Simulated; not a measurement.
# Meshes and cutoff for the phonons of SrTe (Pm-3m)

How do the frequencies of SrTe (Pm-3m) move with q mesh, k mesh and cutoff?

Method: DFT LDA, scalar-relativistic, plane waves, PAW.

Report form: the programs' logs are mostly left out.

In doubt: the program warns that the response may not be converged on this k-mesh (steps 3, 4, 5, 7, 8, 9, 10, 14), which bears on dielectric and field responses.

## Step 1: Starting point

It takes space group Pm-3m (No. 221, cubic). The conventional cell has a = 3.965 Å, b = 3.965 Å, c = 3.965 Å, α = 90.00°, β = 90.00°, γ = 90.00°. Nearest to Sr lie 8 Te at 3.43 Å. Te has 8 Sr at 3.43 Å nearest. Farther neighbours and most contacts between anions are not listed.

## Step 2: Relaxing to small forces for the phonons

Phonons need a cell at rest on their own settings, so the relaxation is repeated with tight tolerances on forces and stress on the k mesh and occupations of the first response run.

File input.yaml:

```yaml
crystal:
  lattice:
    - [3.9653826987, 0.0, 0.0]
    - [0.0, 3.9653826987, 0.0]
    - [0.0, 0.0, 3.9653826987]
  atoms:
    - { symbol: Sr, position: [0.0, 0.0, 0.0] }
    - { symbol: Te, position: [0.5, 0.5, 0.5] }
kpoints:
  mp_grid: { grid: [12, 12, 12] }
hamiltonian:
  xc: lda
scf:
  occupations: { method: gaussian, width: 0.01 }
output:
  forces: true
  stress: true
  eigenvalues: true
relax:
  adjacent_minimum: "off"
  f_tol: 0.001
  max_steps: 60
  cell: { stress_tol: 0.01 }
```

Started as:

```console
$ dft run input.yaml --threads 4 --pin off --max-ram 7168MiB --backend cpu --events-out ev --progress --plain --runs-dir out
```

The job ended after 5.6 s (4 threads of Arm Neoverse V1, shared host; peak memory 0.4 GiB).

Little changed from the start: no atom moved by 0.005 Å and no cell edge by 0.1 %.

This step gave:

* pressure: 8.10e-4 GPa
* gap on the k-mesh: 0.1997 eV
* volume per atom: 31.17 Å³
* direct gap on mesh: 0.1997 eV

The forces vanish by symmetry and the pressure is 0.001 GPa, within the tolerances set. The cell now holds 31.17 Å³/atom.

## Step 3: Phonons on a q mesh

Stability and thermal properties need the whole zone. Linear response on a 4×4×4 q mesh gives force constants as far as a supercell of that size would.

File input.yaml:

```yaml
crystal:
  lattice:
    - [3.9650091002, 0.0, 0.0]
    - [0.0, 3.9650091002, 0.0]
    - [0.0, 0.0, 3.9650091002]
  atoms:
    - { symbol: Sr, position: [0.0, 0.0, 0.0] }
    - { symbol: Te, position: [0.5, 0.5, 0.5] }
kpoints:
  mp_grid: { grid: [12, 12, 12] }
hamiltonian:
  xc: lda
scf:
  occupations: { method: gaussian, width: 0.01 }
output:
  eigenvalues: true
phonons:
  method: dfpt
  qmesh: [4, 4, 4]
  temperatures: { t_max: 1000, t_step: 50 }
  qpath:
    path:
      - [[0.0, 0.0, 0.0], [0.0, 0.5, 0.0], [0.5, 0.5, 0.0], [0.0, 0.0, 0.0], [0.5, 0.5, 0.5], [0.0, 0.5, 0.0]]
      - [[0.5, 0.5, 0.5], [0.5, 0.5, 0.0]]
    npoints: 10
```

Wall time 8.9 min (4 threads); peak memory 2.4 GiB; 35 min of CPU time.

Numbers from this step:

```yaml
sum_rule_residual_before_enforcement: 8.04e-5 eV/Å²
lowest_frequency_on_the_path: -58.46 cm⁻¹
point_group: m-3m
highest_frequency_on_the_path_or_at_a_solved_wavevector: 153.2 cm⁻¹
highest_optical_mode_at_the_zone_centre_no_lo_to_term: 83.95 cm⁻¹
lowest_optical_zone_centre_mode: 83.95 cm⁻¹
lowest_mode_on_the_q_mesh_acoustic_modes_at_gamma_apart: -58.46 cm⁻¹
```

Frequencies (cm⁻¹) solved at each irreducible wavevector; negative means imaginary. Frequencies by wavevector, by row:

```csv
q in reciprocal lattice units,star,mode 1,mode 2,mode 3,mode 4,mode 5,mode 6
0 0 0,1,0,0,0,84,84,84
0 0 0.25,6,22.9,22.9,74.3,74.3,81.2,152
0 0 -0.5,3,48.4,48.4,51,51,113.6,152.8
0 0.25 0.25,12,20,63.7,66.3,88.2,104.3,121.5
0 0.25 -0.5,12,19.3,46.1,77.6,80.9,111.5,125.5
0 -0.5 -0.5,3,-58.5,41.4,81.8,81.8,116.4,116.4
0.25 0.25 0.25,8,69.8,69.8,85.4,96.8,96.8,102.1
0.25 0.25 -0.5,12,73,76.7,78.2,83.3,106,112.6
0.25 -0.5 -0.5,6,66.1,83.4,85.8,85.8,111.8,111.8
-0.5 -0.5 -0.5,1,89.3,89.3,89.3,107.3,107.3,107.3
```

Interpolated from a 4×4×4 q mesh, with the LO-TO term (at Γ the limit along the path; where Γ stands inside the path, tables give the limit on arrival). The phonon branches at the labelled points (cm⁻¹):

```csv
point,branch 1,branch 2,branch 3,branch 4,branch 5,branch 6
Γ,0,0,0,84,84,147
halfway,23,23,74,74,81,152
X,48,48,51,51,114,153
halfway,19,46,78,81,112,126
M,-58,41,82,82,116,116
halfway,20,64,66,88,104,122
Γ,0,0,0,84,84,147
halfway,70,70,85,97,97,102
R,89,89,89,107,107,107
halfway,73,77,78,83,106,113
X,48,48,51,51,114,153
jump to R,89,89,89,107,107,107
halfway,66,83,86,86,112,112
M,-58,41,82,82,116,116
```

Symmetry leaves 10 wavevectors to solve. The lowest mode among them, the acoustic zeros apart, lies at q = (0, -0.5, -0.5) and is imaginary, 58.5i cm⁻¹, so the energy falls along it.

## Step 4: Another q mesh, q mesh 2×2×2

The q mesh is changed to 2×2×2, to see how far the force constants must reach.

input.yaml, as its differences from that of step 3:

```diff
@@ -18,3 +18,3 @@
   method: dfpt
-  qmesh: [4, 4, 4]
+  qmesh: [2, 2, 2]
   temperatures: { t_max: 1000, t_step: 50 }
```

Run time: 2.4 min. Hardware: 4 threads; peak memory 1.6 GiB; 9.2 min of CPU time.

Numbers from this step:

| Quantity | Value |
| --- | --- |
| highest frequency on the path or at a solved wavevector | 152.8 cm⁻¹ |

Frequencies (cm⁻¹) solved at each irreducible wavevector; negative means imaginary. Frequencies by wavevector, by row:

```csv
q in reciprocal lattice units,star,mode 1,mode 2,mode 3,mode 4,mode 5,mode 6
0 0 0,1,0,0,0,84,84,84
0 0 -0.5,3,48.4,48.4,51,51,113.6,152.8
0 -0.5 -0.5,3,-58.5,41.4,81.8,81.8,116.4,116.4
-0.5 -0.5 -0.5,1,89.3,89.3,89.3,107.3,107.3,107.3
```

Interpolated from a 2×2×2 q mesh, rough between the solved points, with the LO-TO term (at Γ the limit along the path; where Γ stands inside the path, tables give the limit on arrival). Phonon branches along the path, in cm⁻¹:

```csv
point,branch 1,branch 2,branch 3,branch 4,branch 5,branch 6
Γ,0,0,0,84,84,147
halfway,22,22,74,74,78,151
X,48,48,51,51,114,153
halfway,-23,46,75,80,108,132
M,-58,41,82,82,116,116
halfway,-7,60,62,85,106,125
Γ,0,0,0,84,84,147
halfway,58,58,84,96,96,108
R,89,89,89,107,107,107
halfway,61,64,79,79,104,120
X,48,48,51,51,114,153
jump to R,89,89,89,107,107,107
halfway,48,82,84,84,113,113
M,-58,41,82,82,116,116
```

The highest branch reaches 153 cm⁻¹ on this path, between Γ and X. A branch goes imaginary (drawn negative), down to -58.5 cm⁻¹ at M, so this structure is not a minimum of the harmonic energy.

## Step 5: Another q mesh, q mesh 3×3×3

The q mesh is changed to 3×3×3, to see how far the force constants must reach.

input.yaml, as its differences from that of step 4:

```diff
@@ -18,3 +18,3 @@
   method: dfpt
-  qmesh: [2, 2, 2]
+  qmesh: [3, 3, 3]
   temperatures: { t_max: 1000, t_step: 50 }
```

Run time: 4.2 min. Hardware: 4 threads; peak memory 2.4 GiB; 16 min of CPU time.

## Step 6: Another q mesh, q mesh 6×6×6

The q mesh is changed to 6×6×6, to see how far the force constants must reach.

input.yaml, as its differences from that of step 5:

```diff
@@ -18,3 +18,3 @@
   method: dfpt
-  qmesh: [3, 3, 3]
+  qmesh: [6, 6, 6]
   temperatures: { t_max: 1000, t_step: 50 }
```

It took 22 min on 4 threads; peak memory 3.9 GiB.

The run was cut off at the time limit after its SCF cycle had converged; no result of it is taken.

The program's message: “Warning: RAYON”

## Step 7: Another k mesh, k-mesh 4×4×4, q mesh 2×2×2

The k mesh is changed to 4×4×4 on a small fixed q mesh, to find the coarsest that serves.

input.yaml, as its differences from that of step 6:

```diff
@@ -9,3 +9,3 @@
 kpoints:
-  mp_grid: { grid: [12, 12, 12] }
+  mp_grid: { grid: [4, 4, 4] }
 hamiltonian:
@@ -18,3 +18,3 @@
   method: dfpt
-  qmesh: [6, 6, 6]
+  qmesh: [2, 2, 2]
   temperatures: { t_max: 1000, t_step: 50 }
```

Wall time 69 s (4 threads); peak memory 1.6 GiB.

The run finished; it serves as a test, and its numbers are not taken as the result.

## Step 8: Another k mesh, k-mesh 6×6×6, q mesh 2×2×2

The k mesh is changed to 6×6×6 on a small fixed q mesh, to find the coarsest that serves.

input.yaml, as its differences from that of step 7:

```diff
@@ -9,3 +9,3 @@
 kpoints:
-  mp_grid: { grid: [4, 4, 4] }
+  mp_grid: { grid: [6, 6, 6] }
 hamiltonian:
```

Elapsed: 76 s, on 4 threads; peak memory 1.6 GiB; 4.8 min of CPU time.

The run finished; it serves as a test, and its numbers are not taken as the result.

## Step 9: Another k mesh, k-mesh 8×8×8, q mesh 2×2×2

The k mesh is changed to 8×8×8 on a small fixed q mesh, to find the coarsest that serves.

input.yaml, as its differences from that of step 8:

```diff
@@ -9,3 +9,3 @@
 kpoints:
-  mp_grid: { grid: [6, 6, 6] }
+  mp_grid: { grid: [8, 8, 8] }
 hamiltonian:
```

Wall time 94 s (4 threads); peak memory 1.6 GiB; 6 min of CPU time.

The highest optical mode at the zone centre (no LO-TO term) is 83.2 cm⁻¹, -0.7 cm⁻¹ against the base run.

## Step 10: Another k mesh, q mesh 2×2×2

The k mesh is changed to 12×12×12 on a small fixed q mesh, to find the coarsest that serves.

input.yaml, as its differences from that of step 9:

```diff
@@ -9,3 +9,3 @@
 kpoints:
-  mp_grid: { grid: [8, 8, 8] }
+  mp_grid: { grid: [12, 12, 12] }
 hamiltonian:
```

It took 2.4 min on 4 threads; peak memory 1.6 GiB.

Frequencies (cm⁻¹) solved at each irreducible wavevector; negative means imaginary. Frequencies by wavevector, by row:

```csv
q in reciprocal lattice units,star,mode 1,mode 2,mode 3,mode 4,mode 5,mode 6
0 0 0,1,0,0,0,84,84,84
0 0 -0.5,3,48.4,48.4,51,51,113.6,152.8
0 -0.5 -0.5,3,-58.5,41.4,81.8,81.8,116.4,116.4
-0.5 -0.5 -0.5,1,89.3,89.3,89.3,107.3,107.3,107.3
```

The highest optical mode at the zone centre (no LO-TO term) is 84.0 cm⁻¹, +0.0 cm⁻¹ against the base run.

## Step 11: Another k mesh, k-mesh 18×18×18, q mesh 2×2×2

The k mesh is changed to 18×18×18 on a small fixed q mesh, to find the coarsest that serves.

input.yaml, as its differences from that of step 10:

```diff
@@ -9,3 +9,3 @@
 kpoints:
-  mp_grid: { grid: [12, 12, 12] }
+  mp_grid: { grid: [18, 18, 18] }
 hamiltonian:
```

Elapsed: 5 min, on 4 threads; peak memory 2.5 GiB; 20 min of CPU time.

The highest optical mode at the zone centre (no LO-TO term) is 84.1 cm⁻¹, +0.1 cm⁻¹ against the base run.

## Step 12: Comparing the runs

Times are for 4 threads of Arm Neoverse V1, shared host. Results by setting:

```csv
no.,k-mesh,lowest mode on the q mesh (acoustic modes at Γ apart) (cm⁻¹),highest frequency on the path or at a solved wavevector (cm⁻¹),time,memory (GiB)
1,8×8×8,-68.14,153,94 s,1.6
2,12×12×12,-58.46,152.8,2.4 min,1.6
3,18×18×18,-56.56,152.8,5 min,2.5
```

The runs together. Phonon density of states against wavenumber; read off at these points; values in 1/cm⁻¹/cell:

```csv
wavenumber (cm⁻¹),8×8×8,12×12×12,18×18×18
-69.0,0,-,-
-63.0,0.00246,-,-
-57.0,0.00364,5.1e-4,1.0e-5
-51.0,0.00455,0.00284,0.0025
-45.0,0.00481,0.00371,0.00345
-39.0,0.00484,0.00435,0.00416
-33.0,0.00493,0.00405,0.00398
-27.0,0.00414,0.0038,0.00347
-21.0,0.00364,0.00376,0.00338
-15.0,0.00362,0.00346,0.00328
-9.0,0.00381,0.0033,0.0033
-3.0,0.00403,0.00356,0.00348
3.0,0.00456,0.00405,0.00395
9.0,0.00666,0.00558,0.00558
15.0,0.0119,0.0113,0.0111
21.0,0.0178,0.0176,0.0179
27.0,0.0194,0.0199,0.0202
33.0,0.0224,0.023,0.0233
39.0,0.0246,0.0262,0.0265
45.0,0.0373,0.0360,0.0362
51.0,0.0486,0.0474,0.0474
57.0,0.0505,0.0534,0.0525
63.0,0.0561,0.0557,0.0555
69.0,0.0650,0.0661,0.0658
75.0,0.0618,0.0628,0.0630
81.0,0.112,0.107,0.107
87.0,0.0770,0.0803,0.0808
93.0,0.0450,0.0481,0.0486
99.0,0.0331,0.0321,0.0320
105.0,0.0722,0.0713,0.0711
107.0,0.0826,0.0835,0.0838
111.0,0.0662,0.0665,0.0667
117.0,0.0408,0.0456,0.0463
123.0,0.0228,0.0231,0.0232
129.0,0.0195,0.0197,0.0197
135.0,0.0184,0.0184,0.0184
141.0,0.0180,0.0181,0.0181
147.0,0.0145,0.0152,0.0150
153.0,9.0e-4,7.2e-4,6.5e-4
```

The runs together, line Sr. The partial phonon density of states, Sr by wavenumber; read off at these points; values in 1/cm⁻¹/cell:

```csv
wavenumber (cm⁻¹),8×8×8,12×12×12,18×18×18
-60.0,0,0,0
-50.0,2.6e-5,6.2e-6,3.8e-7
-40.0,6.2e-5,4.0e-5,3.4e-5
-30.0,2.8e-4,7.9e-5,8.3e-5
-20.0,1.6e-4,2.5e-4,2.5e-4
-10.0,8.6e-4,4.1e-4,1.8e-4
0.0,8.1e-5,1.3e-4,1.3e-4
10.0,0.00142,0.00185,0.00147
20.0,0.00414,0.00464,0.00420
30.0,0.00441,0.00503,0.00510
40.0,0.00775,0.00818,0.00817
50.0,0.0242,0.0249,0.0249
60.0,0.0308,0.0308,0.0306
70.0,0.0313,0.0296,0.0291
72.2,0.0408,0.0387,0.0392
80.0,0.0420,0.0402,0.0396
81.4,0.0489,0.0479,0.0478
83.0,0.0476,0.0488,0.0488
90.0,0.0230,0.0239,0.0243
100.0,0.0187,0.0182,0.0181
110.0,0.0461,0.0455,0.0455
120.0,0.0246,0.0256,0.0257
130.0,0.0166,0.0166,0.0167
140.0,0.0136,0.0138,0.0137
150.0,0.00884,0.00893,0.00883
160.0,0,6.7e-7,1.2e-6
```

## Step 13: Another cutoff, cutoff 170 eV, q mesh 2×2×2

The cutoff is set to 170 eV on a small fixed q mesh.

input.yaml, as its differences from that of step 11:

```diff
@@ -9,3 +9,3 @@
 kpoints:
-  mp_grid: { grid: [18, 18, 18] }
+  mp_grid: { grid: [12, 12, 12] }
 hamiltonian:
@@ -25 +25,3 @@
     npoints: 10
+basis:
+  ecutwfc: 170
```

Run time: 65 s. Hardware: 4 threads; peak memory 0.79 GiB.

The run finished; it serves as a test, and its numbers are not taken as the result.

## Step 14: Another cutoff, cutoff 230 eV, q mesh 2×2×2

The cutoff is set to 230 eV on a small fixed q mesh.

input.yaml, as its differences from that of step 13:

```diff
@@ -26,2 +26,2 @@
 basis:
-  ecutwfc: 170
+  ecutwfc: 230
```

Elapsed: 65 s, on 4 threads; peak memory 0.89 GiB.

The run finished; it serves as a test, and its numbers are not taken as the result.

## Step 15: Another cutoff, cutoff 290 eV, q mesh 2×2×2

The cutoff is set to 290 eV on a small fixed q mesh.

input.yaml, as its differences from that of step 14:

```diff
@@ -26,2 +26,2 @@
 basis:
-  ecutwfc: 230
+  ecutwfc: 290
```

Run time: 85 s. Hardware: 4 threads; peak memory 1.1 GiB.

The run finished; it serves as a test, and its numbers are not taken as the result.

## Step 16: Another cutoff, cutoff 360 eV, q mesh 2×2×2

The cutoff is set to 360 eV on a small fixed q mesh.

input.yaml, as its differences from that of step 15:

```diff
@@ -26,2 +26,2 @@
 basis:
-  ecutwfc: 290
+  ecutwfc: 360
```

The job ended after 1.9 min (4 threads; peak memory 1.4 GiB).

The highest optical mode at the zone centre (no LO-TO term) is 84.0 cm⁻¹, +0.0 cm⁻¹ against the base run.

## Step 17: Another cutoff, cutoff 550 eV, q mesh 2×2×2

The cutoff is set to 550 eV on a small fixed q mesh.

input.yaml, as its differences from that of step 16:

```diff
@@ -26,2 +26,2 @@
 basis:
-  ecutwfc: 360
+  ecutwfc: 550
```

Run time: 3 min. Hardware: 4 threads; peak memory 2.2 GiB; 12 min of CPU time.

Frequencies (cm⁻¹) solved at each irreducible wavevector; negative means imaginary. Frequencies by wavevector, by row:

```csv
q in reciprocal lattice units,star,mode 1,mode 2,mode 3,mode 4,mode 5,mode 6
0 0 0,1,0,0,0,84,84,84
0 0 -0.5,3,48.3,48.3,51,51,113.6,152.8
0 -0.5 -0.5,3,-58.5,41.4,81.8,81.8,116.4,116.4
-0.5 -0.5 -0.5,1,89.3,89.3,89.3,107.3,107.3,107.3
```

The highest optical mode at the zone centre (no LO-TO term) is 84.0 cm⁻¹, +0.0 cm⁻¹ against the base run.

## Step 18: Outcome

```
highest optical mode at the zone centre (no LO-TO term), k-mesh 4×4×4    : 72.4 cm⁻¹
highest optical mode at the zone centre (no LO-TO term), k-mesh 6×6×6    : 81.4 cm⁻¹
highest optical mode at the zone centre (no LO-TO term), k-mesh 8×8×8    : 83.2 cm⁻¹
highest optical mode at the zone centre (no LO-TO term), k-mesh 12×12×12 : 84.0 cm⁻¹
highest optical mode at the zone centre (no LO-TO term), k-mesh 18×18×18 : 84.1 cm⁻¹
highest optical mode at the zone centre (no LO-TO term), cutoff 170 eV   : 105 cm⁻¹
highest optical mode at the zone centre (no LO-TO term), cutoff 230 eV   : 78.4 cm⁻¹
highest optical mode at the zone centre (no LO-TO term), cutoff 290 eV   : 85.1 cm⁻¹
highest optical mode at the zone centre (no LO-TO term), cutoff 360 eV   : 84.0 cm⁻¹
highest optical mode at the zone centre (no LO-TO term), cutoff 550 eV   : 84.0 cm⁻¹
```

In words: The base run has imaginary modes (down to 58i cm⁻¹), and the series also tests whether they stay. Over the whole q mesh series, coarse runs included, the lowest frequency on the path runs from -58.5 to -38.6 cm⁻¹; the two finest runs still differ by up to 19.9 cm⁻¹, so convergence is not shown. Over the whole k mesh series, coarse runs included, the lowest mode on the q mesh (acoustic modes at Γ apart) runs from -156.7 to -56.6 cm⁻¹; the two finest runs still differ by up to 1.9 cm⁻¹ in a solved mode, so convergence is not shown. Over the whole cutoff series, coarse runs included, the lowest mode on the q mesh (acoustic modes at Γ apart) runs from -97.7 to -57.5 cm⁻¹; from 290 eV on all solved modes stay within 1.5 cm⁻¹ of the finest run (550 eV), against a tolerance of 1.5. All runs share the cell relaxed at the base settings, which is not exactly at rest under another k mesh or cutoff. In at least one run the field response is not settled by the k meshes in reach, so its dielectric tensor, Born charges and longitudinal modes are rough. Spin-orbit coupling is left out, which can matter for the heavy elements here. A phonon run warned that its eigensolver left some bands unconverged in a pass. These are harmonic frequencies at zero temperature: anharmonic shifts, linewidths and thermal expansion are left out.

[Logs are printed without paths, hosts, clocks, repeated set-up lines and the standing remarks that a program may print on its own settings, such as how far it seeks lower states.]

[Hosts, paths, dates, database ids (printed as entryN), source tags and the programs' standing remarks are cut or masked in the printed files.]
